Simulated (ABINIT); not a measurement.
**Zero-point renormalisation of the gap of C (Diamond) by perturbation theory**

Wanted: Fan–Migdal and Debye–Waller terms at the band edges of C (Diamond), and their convergence with the wavevector mesh.

Calculated with ABINIT 10.8.3; DFT PBEsol, scalar-relativistic, plane waves, PseudoDojo norm-conserving pseudopotentials.

### Step 1. Starting point

Symmetry: Fd-3m, No. 227, cubic system. The conventional cell has a = 3.567 Å, b = 3.567 Å, c = 3.567 Å, α = 90.00°, β = 90.00°, γ = 90.00°. Nearest to C lie 4 C at 1.54 Å.

### Step 2. Relaxing the structure

Gaps and masses hang on the geometry, which is therefore relaxed at this level first.

relax.abi

```
# relaxation
ionmov 2
optcell 2
ecutsm 0.5
dilatmx 1.08
ntime 40
tolmxf 2.0d-06
tolvrs 1.0d-14
prtwf 0
prtden 0
chksymtnons 0

# basis, mesh and filling
ecut 41.0
ngkpt 8 8 8
nshiftk 1
shiftk 0.0 0.0 0.0
istwfk *1
occopt 1
nband 4
nstep 100
diemac 9.0
prtebands 0
prtgsr 0

# cell and atoms
acell 4.766014085 4.766014085 4.766014085
rprim 
    -0.7071067812 0.0 0.7071067812
    0.0 0.7071067812 0.7071067812
    -0.7071067812 0.7071067812 0.0
ntypat 1
znucl 6
natom 2
typat 1 1
xred 
    0.5 0.5 0.5
    0.25 0.25 0.25
pp_dirpath "./pseudo"
pseudos "C.upf"
```

Launch:

```console
$ OMP_NUM_THREADS=1 mpirun -n 8 abinit relax.abi > relax.log
```

Numbers of over 12 decimals in the logs are rounded to 6 here.

The log of the run:

```text
- input  file    -> relax.abi
- output file    -> relax.abo
- root for input  files -> relaxi
- root for output files -> relaxo

 Symmetries : space group Fd -3 m (#227); Bravais cF (face-center cubic)
================================================================================
 Values of the parameters that define the memory need of the present run
     intxc =       0    ionmov =       2      iscf =       7    lmnmax =       4
[...]
0.04688    0.09375    0.04688    0.02344    0.01172
           xangst     -1.7792814381E+00  1.7792814381E+00  1.7792814381E+00
[...]
xcart     -3.3623546190E+00  3.3623546190E+00  3.3623546190E+00
                      -1.6811773095E+00  1.6811773095E+00  1.6811773095E+00
             xred      5.0000000000E-01  5.0000000000E-01  5.0000000000E-01
                       2.5000000000E-01  2.5000000000E-01  2.5000000000E-01
            znucl        6.00000

================================================================================
[key lines of the parts left out:]
pressure_GPa:  -1.3292E-04
Total energy (etotal) [Ha]= -1.20082274162383E+01
```

It took 5.3 s on 8 MPI ranks of Arm Neoverse N1, shared host; peak memory 0.07 GiB.

Relaxation path:

```csv
step,energy less that of the first step (eV),largest force (eV/Å),volume (Å³)
1,0.0000,0.0000,11.34
2,-0.0007,0.0000,11.24
3,-0.0007,0.0000,11.27
4,-0.0007,0.0000,11.27
```

```csv
"conventional cell, symmetrised",before,after,change
a (Å),3.567,3.559,-0.2 %
b (Å),3.567,3.559,-0.2 %
c (Å),3.567,3.559,-0.2 %
volume (Å³/atom),5.67,5.63,-0.7 %
```

Final coordinates:

```
C
1.0
    -1.77928    0.00000    1.77928
     0.00000    1.77928    1.77928
    -1.77928    1.77928    0.00000
C
2
Cartesian
  -1.7793 1.7793 1.7793
  -0.8896 0.8896 0.8896
```

This step gave:

- free energy: -326.7605 eV
- volume per atom: 5.633 Å³
- pressure: -1.33e-4 GPa

The cell shrank by 0.7 % in volume.

### Step 3. Ground state

The ground state, with its potential written out for the Sternheimer part of the self-energy.

gs.abi

```
# ground state
tolvrs 1.0d-16
prtden 1
prtwf 1

# basis, mesh and filling
ecut 41.0
ngkpt 8 8 8
nshiftk 1
shiftk 0.0 0.0 0.0
istwfk *1
occopt 1
nband 4
nstep 100
diemac 9.0
prtebands 0
prtgsr 0

# cell and atoms
acell 4.755087504 4.755087504 4.755087504
rprim 
    -0.7071067812 0.0 0.7071067812
    0.0 0.7071067812 0.7071067812
    -0.7071067812 0.7071067812 0.0
ntypat 1
znucl 6
natom 2
typat 1 1
xred 
    0.5 0.5 0.5
    0.25 0.25 0.25
pp_dirpath "./pseudo"
pseudos "C.upf"

prtpot 1
```

Launch:

```console
$ OMP_NUM_THREADS=1 mpirun -n 8 abinit gs.abi > gs.log
```

The log of the run:

```text
- input  file    -> gs.abi
- output file    -> gs.abo
- root for input  files -> gsi
- root for output files -> gso

 Symmetries : space group Fd -3 m (#227); Bravais cF (face-center cubic)
================================================================================
 Values of the parameters that define the memory need of the present run
     intxc =       0    ionmov =       0      iscf =       7    lmnmax =       4
     lnmax =       4     mgfft =      30  mpssoang =       2    mqgrid =    3001
[...]
0.04688    0.09375    0.04688    0.02344    0.01172
           xangst     -1.7792814383E+00  1.7792814383E+00  1.7792814383E+00
[...]
xcart     -3.3623546193E+00  3.3623546193E+00  3.3623546193E+00
                      -1.6811773096E+00  1.6811773096E+00  1.6811773096E+00
             xred      5.0000000000E-01  5.0000000000E-01  5.0000000000E-01
                       2.5000000000E-01  2.5000000000E-01  2.5000000000E-01
            znucl        6.00000

================================================================================
[key lines of the parts left out:]
pressure_GPa:  -1.8811E-01
```

Wall time 2.8 s (8 MPI ranks); peak memory 0.07 GiB; 20 s of CPU time.

Numbers from this step:

| Property | Result |
| --- | --- |
| free energy | -326.7606 eV |
| pressure | -0.1881 GPa |

The run ends at a pressure of -0.19 GPa.

### Step 4. Linear response on the coarse mesh

Phonons and first-order potentials on the 4×4×4 mesh, with the field response for the long-range dipole terms.

dfpt.abi

```
ndtset 9

# common to the responses
getwfk_filepath "gso_WFK"
nqpt 1
kptopt 3
rfphon 1
rfatpol 1 2
rfdir 1 1 1
tolvrs 1.0d-08
prtpot 1
prtwf 0
prepgkk 0

# d/dk
qpt1 0.0 0.0 0.0
kptopt1 2
rfphon1 0
rfelfd1 2
iscf1 -3
tolvrs1 0.0
tolwfr1 1.0d-18
prtwf1 1
prtpot1 0

# zone centre: displacements and field
qpt2 0.0 0.0 0.0
kptopt2 2
rfelfd2 3
getddk2 1

# the other wavevectors
qpt3 0.25 0.0 0.0
qpt4 0.5 0.0 0.0
qpt5 0.25 0.25 0.0
qpt6 0.5 0.25 0.0
qpt7 -0.25 0.25 0.0
qpt8 0.5 0.5 0.0
qpt9 -0.25 0.5 0.25
getwfq_filepath3 "gso_WFK"
getwfq_filepath4 "gso_WFK"
getwfq_filepath5 "gso_WFK"
getwfq_filepath6 "gso_WFK"
getwfq_filepath7 "gso_WFK"
getwfq_filepath8 "gso_WFK"
getwfq_filepath9 "gso_WFK"

# basis, mesh and filling
ecut 41.0
ngkpt 8 8 8
nshiftk 1
shiftk 0.0 0.0 0.0
istwfk *1
occopt 1
nband 4
nstep 100
diemac 9.0
prtebands 0
prtgsr 0

# cell and atoms
acell 4.755087504 4.755087504 4.755087504
rprim 
    -0.7071067812 0.0 0.7071067812
    0.0 0.7071067812 0.7071067812
    -0.7071067812 0.7071067812 0.0
ntypat 1
znucl 6
natom 2
typat 1 1
xred 
    0.5 0.5 0.5
    0.25 0.25 0.25
pp_dirpath "./pseudo"
pseudos "C.upf"
```

Launch:

```console
$ OMP_NUM_THREADS=1 mpirun -n 8 abinit dfpt.abi > dfpt.log
```

The log of the run:

```text
- input  file    -> dfpt.abi
- output file    -> dfpt.abo
- root for input  files -> dfpti
- root for output files -> dfpto

 DATASET    1 : space group Fd -3 m (#227); Bravais cF (face-center cubic)
================================================================================
 Values of the parameters that define the memory need for DATASET  1 (RF).
     intxc =       0      iscf =      -3    lmnmax =       4     lnmax =       4
     mgfft =      30  mpssoang =       2    mqgrid =    3001     natom =       2
[...]
0.00195    0.00195    0.00195    0.00195    0.00195    0.00195
                       [...]
                       outvars : Printing only first  50 k-points.
           xangst     -1.7792814383E+00  1.7792814383E+00  1.7792814383E+00
[...]
xcart     -3.3623546193E+00  3.3623546193E+00  3.3623546193E+00
                      -1.6811773096E+00  1.6811773096E+00  1.6811773096E+00
             xred      5.0000000000E-01  5.0000000000E-01  5.0000000000E-01
                       2.5000000000E-01  2.5000000000E-01  2.5000000000E-01
            znucl        6.00000

================================================================================
```

It took 3.9 min on 8 MPI ranks; peak memory 0.09 GiB; 30 min of CPU time.

ε∞:

```
5.86 0.00 0.00
0.00 5.86 0.00
0.00 0.00 5.86
```

The ε∞ is isotropic, 5.86.

### Step 5. Bands for the sum, k-mesh 4×4×4

The sum over wavevectors needs wavefunctions at k + q, with a few empty bands.

nscf4_14.abi

```
# bands on the mesh of the sum
iscf -2
getden_filepath "gso_DEN"
tolwfr 1.0d-16
nbdbuf 4
prtwf 1

# basis, mesh and filling
ecut 41.0
ngkpt 4 4 4
nshiftk 1
shiftk 0.0 0.0 0.0
istwfk *1
occopt 1
nband 18
nstep 100
diemac 9.0
prtebands 0
prtgsr 0

# cell and atoms
acell 4.755087504 4.755087504 4.755087504
rprim 
    -0.7071067812 0.0 0.7071067812
    0.0 0.7071067812 0.7071067812
    -0.7071067812 0.7071067812 0.0
ntypat 1
znucl 6
natom 2
typat 1 1
xred 
    0.5 0.5 0.5
    0.25 0.25 0.25
pp_dirpath "./pseudo"
pseudos "C.upf"
```

Launch:

```console
$ OMP_NUM_THREADS=1 mpirun -n 8 abinit nscf4_14.abi > nscf4_14.log
```

The log of the run:

```text
- input  file    -> nscf4_14.abi
- output file    -> nscf4_14.abo
- root for input  files -> nscf4_14i
- root for output files -> nscf4_14o

 Symmetries : space group Fd -3 m (#227); Bravais cF (face-center cubic)
================================================================================
 Values of the parameters that define the memory need of the present run
     intxc =       0    ionmov =       0      iscf =      -2    lmnmax =       4
     lnmax =       4     mgfft =      30  mpssoang =       2    mqgrid =    3001
[...]
typat      1  1
              wtk        0.01563    0.12500    0.06250    0.09375    0.37500    0.18750
                         0.04688    0.09375
           xangst     -1.7792814383E+00  1.7792814383E+00  1.7792814383E+00
[...]
xcart     -3.3623546193E+00  3.3623546193E+00  3.3623546193E+00
                      -1.6811773096E+00  1.6811773096E+00  1.6811773096E+00
             xred      5.0000000000E-01  5.0000000000E-01  5.0000000000E-01
                       2.5000000000E-01  2.5000000000E-01  2.5000000000E-01
            znucl        6.00000

================================================================================
```

Wall time 2.2 s (8 MPI ranks); peak memory 0.06 GiB; 16 s of CPU time.

Numbers from this step:

```yaml
gap_on_the_mesh_of_this_run: 4.396 eV
```

### Step 6. Self-energy, k-mesh 4×4×4, fine mesh 4×4×4

The Fan–Migdal and Debye–Waller terms at the band edges. High empty bands enter by the Sternheimer equation. The crystal is not polar, so the program's zone-centre correction only changes how the one point q = Γ is weighted.

eph_q4.abi

```
# electron-phonon self-energy
optdriver 7
eph_task 4
getddb_filepath "merged_DDB"
getdvdb_filepath "merged_DVDB"
getwfk_filepath "nscf4_14o_WFK"
getpot_filepath "gso_POT"
ddb_ngqpt 4 4 4
eph_ngqpt_fine 4 4 4
eph_stern 1
eph_intmeth 1
zcut 0.01 eV
tmesh 0.0 100.0 9
gw_qprange 0
symsigma 1
eph_frohl_ntheta 12
nfreqsp 201
freqspmin -1.0 eV
freqspmax 1.0 eV
prtphdos 0
mixprec 1
boxcutmin 1.1
tolwfr 1.0d-14

# basis, mesh and filling
ecut 41.0
ngkpt 4 4 4
nshiftk 1
shiftk 0.0 0.0 0.0
istwfk *1
occopt 1
nband 14
nstep 100
diemac 9.0
prtebands 0
prtgsr 0

# cell and atoms
acell 4.755087504 4.755087504 4.755087504
rprim 
    -0.7071067812 0.0 0.7071067812
    0.0 0.7071067812 0.7071067812
    -0.7071067812 0.7071067812 0.0
ntypat 1
znucl 6
natom 2
typat 1 1
xred 
    0.5 0.5 0.5
    0.25 0.25 0.25
pp_dirpath "./pseudo"
pseudos "C.upf"
```

mrgddb.in

```
merged_DDB
merged
8
dfpto_DS2_DDB
dfpto_DS3_DDB
dfpto_DS4_DDB
dfpto_DS5_DDB
dfpto_DS6_DDB
dfpto_DS7_DDB
dfpto_DS8_DDB
dfpto_DS9_DDB
```

mrgdv.in

```
merged_DVDB
merged
14
dfpto_DS2_POT1
dfpto_DS3_POT1
dfpto_DS3_POT2
dfpto_DS4_POT1
dfpto_DS4_POT2
dfpto_DS5_POT1
dfpto_DS6_POT1
dfpto_DS6_POT2
dfpto_DS6_POT3
dfpto_DS7_POT1
dfpto_DS7_POT3
dfpto_DS8_POT1
dfpto_DS9_POT1
dfpto_DS9_POT2
```

Launch:

```console
$ OMP_NUM_THREADS=1 mpirun -n 8 abinit eph_q4.abi > eph_q4.log
```

The log of the run:

```text
- input  file    -> eph_q4.abi
- output file    -> eph_q4.abo
- root for input  files -> eph_q4i
- root for output files -> eph_q4o

 Symmetries : space group Fd -3 m (#227); Bravais cF (face-center cubic)
================================================================================
 Values of the parameters that define the memory need of the present run
     intxc =       0    ionmov =       0      iscf =       7    lmnmax =       4
     lnmax =       4     mgfft =      16  mpssoang =       2    mqgrid =    3001
[...]
tolwfr      1.00000000E-14
            tmesh      0.00000000E+00  1.00000000E+02  9.00000000E+00
            typat      1  1
           xangst     -1.7792814383E+00  1.7792814383E+00  1.7792814383E+00
[...]
xcart     -3.3623546193E+00  3.3623546193E+00  3.3623546193E+00
                      -1.6811773096E+00  1.6811773096E+00  1.6811773096E+00
             xred      5.0000000000E-01  5.0000000000E-01  5.0000000000E-01
                       2.5000000000E-01  2.5000000000E-01  2.5000000000E-01
             zcut      3.67493222E-04 Hartree
            znucl        6.00000

================================================================================
```

The job ended after 2.2 s (8 MPI ranks; peak memory 0.07 GiB).

Bands 1 to 4 are filled; E_QP and Z are left blank where the level sits near a pole and the linearised equation fails. Self energy, by row:

```csv
T (K),k1,k2,k3,band,E_KS (eV),E_QP (eV),E_QP - E_KS (eV),Re Sigma(E_KS) (eV),Im Sigma(E_KS) (eV),Z,Fan-Migdal (eV),Debye-Waller (eV)
0,0,0,0,2,10.37,10.44,0.066,0.109,-0.001,0.604,-1.56,1.669
0,0,0,0,3,10.37,10.44,0.066,0.109,-0.001,0.604,-1.56,1.669
0,0,0,0,4,10.37,10.44,0.066,0.109,-0.001,0.604,-1.56,1.669
0,0,0,0,5,15.95,15.81,-0.147,-0.29,-0.005,0.509,-1.82,1.531
0,0,0,0,6,15.95,15.81,-0.147,-0.29,-0.005,0.509,-1.82,1.531
0,0,0,0,7,15.95,15.81,-0.147,-0.29,-0.005,0.509,-1.82,1.531
300,0,0,0,2,10.37,10.44,0.066,0.11,-0.001,0.603,-1.679,1.788
300,0,0,0,3,10.37,10.44,0.066,0.11,-0.001,0.603,-1.679,1.788
300,0,0,0,4,10.37,10.44,0.066,0.11,-0.001,0.603,-1.679,1.788
300,0,0,0,5,15.95,15.8,-0.149,-0.295,-0.005,0.505,-1.935,1.64
300,0,0,0,6,15.95,15.8,-0.149,-0.295,-0.005,0.505,-1.935,1.64
300,0,0,0,7,15.95,15.8,-0.149,-0.295,-0.005,0.505,-1.935,1.64
600,0,0,0,2,10.37,10.44,0.071,0.122,-0.001,0.581,-2.197,2.319
600,0,0,0,3,10.37,10.44,0.071,0.122,-0.001,0.581,-2.197,2.319
600,0,0,0,4,10.37,10.44,0.071,0.122,-0.001,0.581,-2.197,2.319
600,0,0,0,5,15.95,-,-,-0.352,-0.007,-,-2.478,2.126
600,0,0,0,6,15.95,-,-,-0.352,-0.007,-,-2.478,2.126
600,0,0,0,7,15.95,-,-,-0.352,-0.007,-,-2.478,2.126
0,0.25,0.25,0,3,6.176,-,-,0.194,-0.011,-,-1.118,1.311
0,0.25,0.25,0,4,6.176,-,-,0.194,-0.011,-,-1.118,1.311
0,0.25,0.25,0,5,14.77,-,-,-0.369,-0.011,-,-1.202,0.833
300,0.25,0.25,0,3,6.176,-,-,0.197,-0.012,-,-1.208,1.405
300,0.25,0.25,0,4,6.176,-,-,0.197,-0.012,-,-1.208,1.405
300,0.25,0.25,0,5,14.77,-,-,-0.373,-0.011,-,-1.266,0.893
600,0.25,0.25,0,3,6.176,-,-,0.218,-0.013,-,-1.604,1.822
600,0.25,0.25,0,4,6.176,-,-,0.218,-0.013,-,-1.604,1.822
600,0.25,0.25,0,5,14.77,-,-,-0.417,-0.014,-,-1.575,1.158
```

Non-adiabatic Allen-Heine-Cardona theory, fixed cell. The shift of the fundamental gap, on the mass shell by temperature:

```csv
temperature (K),"shift of the fundamental gap, on the mass shell (meV)"
0,-478
100,-478
200,-478
300,-483
400,-494
500,-513
600,-539
700,-569
800,-603
```

### Step 7. The electron–phonon self-energy, k-mesh 8×8×8, fine mesh 8×8×8

A denser mesh for the sum, with the potentials interpolated from the coarse one.

eph_q8.abi, as its differences from eph_q4.abi of step 6:

```diff
@@ -5,6 +5,6 @@
 getdvdb_filepath "merged_DVDB"
-getwfk_filepath "nscf4_14o_WFK"
+getwfk_filepath "nscf8_14o_WFK"
 getpot_filepath "gso_POT"
 ddb_ngqpt 4 4 4
-eph_ngqpt_fine 4 4 4
+eph_ngqpt_fine 8 8 8
 eph_stern 1
@@ -26,3 +26,3 @@
 ecut 41.0
-ngkpt 4 4 4
+ngkpt 8 8 8
 nshiftk 1
```

Launch:

```console
$ OMP_NUM_THREADS=1 mpirun -n 8 abinit eph_q8.abi > eph_q8.log
```

The log of the run:

```text
- input  file    -> eph_q8.abi
- output file    -> eph_q8.abo
- root for input  files -> eph_q8i
- root for output files -> eph_q8o

 Symmetries : space group Fd -3 m (#227); Bravais cF (face-center cubic)
================================================================================
 Values of the parameters that define the memory need of the present run
     intxc =       0    ionmov =       0      iscf =       7    lmnmax =       4
     lnmax =       4     mgfft =      16  mpssoang =       2    mqgrid =    3001
[...]
tolwfr      1.00000000E-14
            tmesh      0.00000000E+00  1.00000000E+02  9.00000000E+00
            typat      1  1
           xangst     -1.7792814383E+00  1.7792814383E+00  1.7792814383E+00
[...]
xcart     -3.3623546193E+00  3.3623546193E+00  3.3623546193E+00
                      -1.6811773096E+00  1.6811773096E+00  1.6811773096E+00
             xred      5.0000000000E-01  5.0000000000E-01  5.0000000000E-01
                       2.5000000000E-01  2.5000000000E-01  2.5000000000E-01
             zcut      3.67493222E-04 Hartree
            znucl        6.00000

================================================================================
```

Elapsed: 5.1 s, on 8 MPI ranks; peak memory 0.08 GiB.

Bands 1 to 4 are filled; E_QP and Z are left blank where the level sits near a pole and the linearised equation fails. Self energy, by row:

```csv
T (K),k1,k2,k3,band,E_KS (eV),E_QP (eV),E_QP - E_KS (eV),Re Sigma(E_KS) (eV),Im Sigma(E_KS) (eV),Z,Fan-Migdal (eV),Debye-Waller (eV)
0,0,0,0,2,10.37,10.48,0.106,0.121,-0.001,0.873,-1.594,1.715
0,0,0,0,3,10.37,10.48,0.106,0.121,-0.001,0.873,-1.594,1.715
0,0,0,0,4,10.37,10.48,0.106,0.121,-0.001,0.873,-1.594,1.715
0,0,0,0,5,15.95,15.82,-0.137,-0.261,-0.008,0.526,-1.834,1.573
0,0,0,0,6,15.95,15.82,-0.137,-0.261,-0.008,0.526,-1.834,1.573
0,0,0,0,7,15.95,15.82,-0.137,-0.261,-0.008,0.526,-1.834,1.573
300,0,0,0,2,10.37,10.48,0.107,0.122,-0.001,0.871,-1.757,1.879
300,0,0,0,3,10.37,10.48,0.107,0.122,-0.001,0.871,-1.757,1.879
300,0,0,0,4,10.37,10.48,0.107,0.122,-0.001,0.871,-1.757,1.879
300,0,0,0,5,15.95,15.82,-0.138,-0.267,-0.009,0.517,-1.99,1.723
300,0,0,0,6,15.95,15.82,-0.138,-0.267,-0.009,0.517,-1.99,1.723
300,0,0,0,7,15.95,15.82,-0.138,-0.267,-0.009,0.517,-1.99,1.723
600,0,0,0,2,10.37,10.49,0.117,0.137,-0.001,0.855,-2.351,2.488
600,0,0,0,3,10.37,10.49,0.117,0.137,-0.001,0.855,-2.351,2.488
600,0,0,0,4,10.37,10.49,0.117,0.137,-0.001,0.855,-2.351,2.488
600,0,0,0,5,15.95,-,-,-0.315,-0.011,-,-2.596,2.281
600,0,0,0,6,15.95,-,-,-0.315,-0.011,-,-2.596,2.281
600,0,0,0,7,15.95,-,-,-0.315,-0.011,-,-2.596,2.281
0,0.375,0.375,0,3,4.535,-,-,-0.064,-0.01,-,-1.323,1.26
0,0.375,0.375,0,4,4.535,-,-,-0.064,-0.01,-,-1.323,1.26
0,0.375,0.375,0,5,14.43,14.26,-0.17,-0.198,-0.002,0.862,-0.7,0.502
300,0.375,0.375,0,3,4.535,-,-,-0.06,-0.011,-,-1.441,1.38
300,0.375,0.375,0,4,4.535,-,-,-0.06,-0.011,-,-1.441,1.38
300,0.375,0.375,0,5,14.43,14.26,-0.174,-0.202,-0.002,0.859,-0.753,0.551
600,0.375,0.375,0,3,4.535,-,-,-0.049,-0.014,-,-1.877,1.827
600,0.375,0.375,0,4,4.535,-,-,-0.049,-0.014,-,-1.877,1.827
600,0.375,0.375,0,5,14.43,14.23,-0.197,-0.235,-0.002,0.838,-0.964,0.729
```

Non-adiabatic Allen-Heine-Cardona theory, fixed cell. Shift of the fundamental gap, on the mass shell against temperature:

```csv
temperature (K),"shift of the fundamental gap, on the mass shell (meV)"
0,-319
100,-319
200,-320
300,-324
400,-335
500,-351
600,-372
700,-398
800,-427
```

On the mass shell the zero-point shift moves by +159 meV from the mesh before. The band edge has moved to another point of the mesh, so part of the change comes from another state.

(Continued in part 2 of 3.)

[Launcher and loader lines and one remark on files are left out of these logs.]

[Logs are printed without paths, hosts, clocks, repeated set-up lines and the standing remarks that a program may print on its own settings, such as how far it seeks lower states.]

[Hosts, paths, dates, database ids (printed as entryN), source tags and the programs' standing remarks are cut or masked in the printed files.]
